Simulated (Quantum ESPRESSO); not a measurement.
Records of electronic-structure calculations.

### PbF2 (Fluorocronite): modes at Γ and the response to a field

Symmetry: Fm-3m, No. 225, cubic system. The conventional cell has a = 5.811 Å, b = 5.811 Å, c = 5.811 Å, α = 90.00°, β = 90.00°, γ = 90.00°. Nearest to Pb lie 8 F at 2.52 Å. F has 4 Pb at 2.52 Å nearest. Farther neighbours and most contacts between anions are not listed.

```
CELL_PARAMETERS angstrom
-2.90556 0.00000 2.90556
0.00000 2.90556 2.90556
-2.90556 2.90556 0.00000
ATOMIC_POSITIONS crystal
Pb 0.00000 0.00000 0.00000
F 0.75000 0.75000 0.75000
F 0.25000 0.25000 0.25000
```

```
method                                                                 : DFT LDA, scalar-relativistic, plane waves, PseudoDojo norm-conserving pseudopotentials
program                                                                : Quantum ESPRESSO 7.5
settings of one run                                                    : cutoff 92 Ry, 8×8×8 k-mesh, fixed occupations, response threshold 1.00e-18, field response on, q point (0, 0, 0)
notes                                                                  : The database entry behind the starting cell differs from later determinations by our own check (0.1 to 0.3 % short, probably kX units). These are harmonic frequencies at zero temperature: anharmonic shifts and linewidths and thermal expansion are left out. Spin-orbit coupling is left out, which can matter for the heavy elements here.
space group after relaxation                                           : Fm-3m
volume per atom                                                        : 16.4 Å³
gap on the k-mesh                                                      : 4.25 eV
highest optical zone-centre mode (no LO-TO term)                       : 261.8 cm⁻¹
lowest optical zone-centre mode                                        : 131.2 cm⁻¹
highest mode moved by the LO-TO term                                   : 334.1 cm⁻¹
mean high-frequency dielectric constant                                : 3.44
largest Born charge in size (third of the trace)                       : 3.23 e
mean static dielectric constant                                        : 22.3
imaginary optical modes at the zone centre (no q mesh in this session) : none
```

At the LDA level the optical modes of PbF2 (Fluorocronite) at the zone centre (no LO-TO term) run from 131 to 262 cm⁻¹. Along the directions run, the highest mode that the macroscopic field moves lies at 334 cm⁻¹.

Measured cost of this study's runs, whether or not they are used above (LDA, PbF2, 3 atoms), on shared hosts:

| program | run | k-mesh | cutoff | hardware | runs | wall time |
| --- | --- | --- | --- | --- | --- | --- |
| Quantum ESPRESSO's pw.x | SCF | 6×6×6 | 92 Ry | 4 MPI ranks of Arm Neoverse V2 | 1 | 5.3 s |
| Quantum ESPRESSO's pw.x | cell relaxation | 6×6×6 | 110 Ry | 4 MPI ranks of Arm Neoverse V2 | 1 | 49 s |
| Quantum ESPRESSO's pw.x | SCF | 8×8×8 | 92 Ry | 4 MPI ranks of Arm Neoverse V2 | 5 | 11 to 14 s each |
| Quantum ESPRESSO's ph.x | phonons by linear response | 8×8×8 | 92 Ry | 4 MPI ranks of Arm Neoverse V2 | 5 | 4.6 to 6 min each |
| Quantum ESPRESSO's dynmat.x | zone-centre modes, IR and Raman | 8×8×8 | 92 Ry | 1 thread of Arm Neoverse V2 | 2 | 0.44 to 0.45 s each |

Each time is that of one step. Some steps read the files of earlier runs, which need not all be listed here.

[Host names and launcher messages were left out of these logs when they were recorded.]

[Logs are printed without paths, hosts, clocks, repeated set-up lines and the standing remarks that a program may print on its own settings, such as how far it seeks lower states.]

[Hosts, paths, dates, database ids (printed as entryN), source tags and the programs' standing remarks are cut or masked in the printed files.]
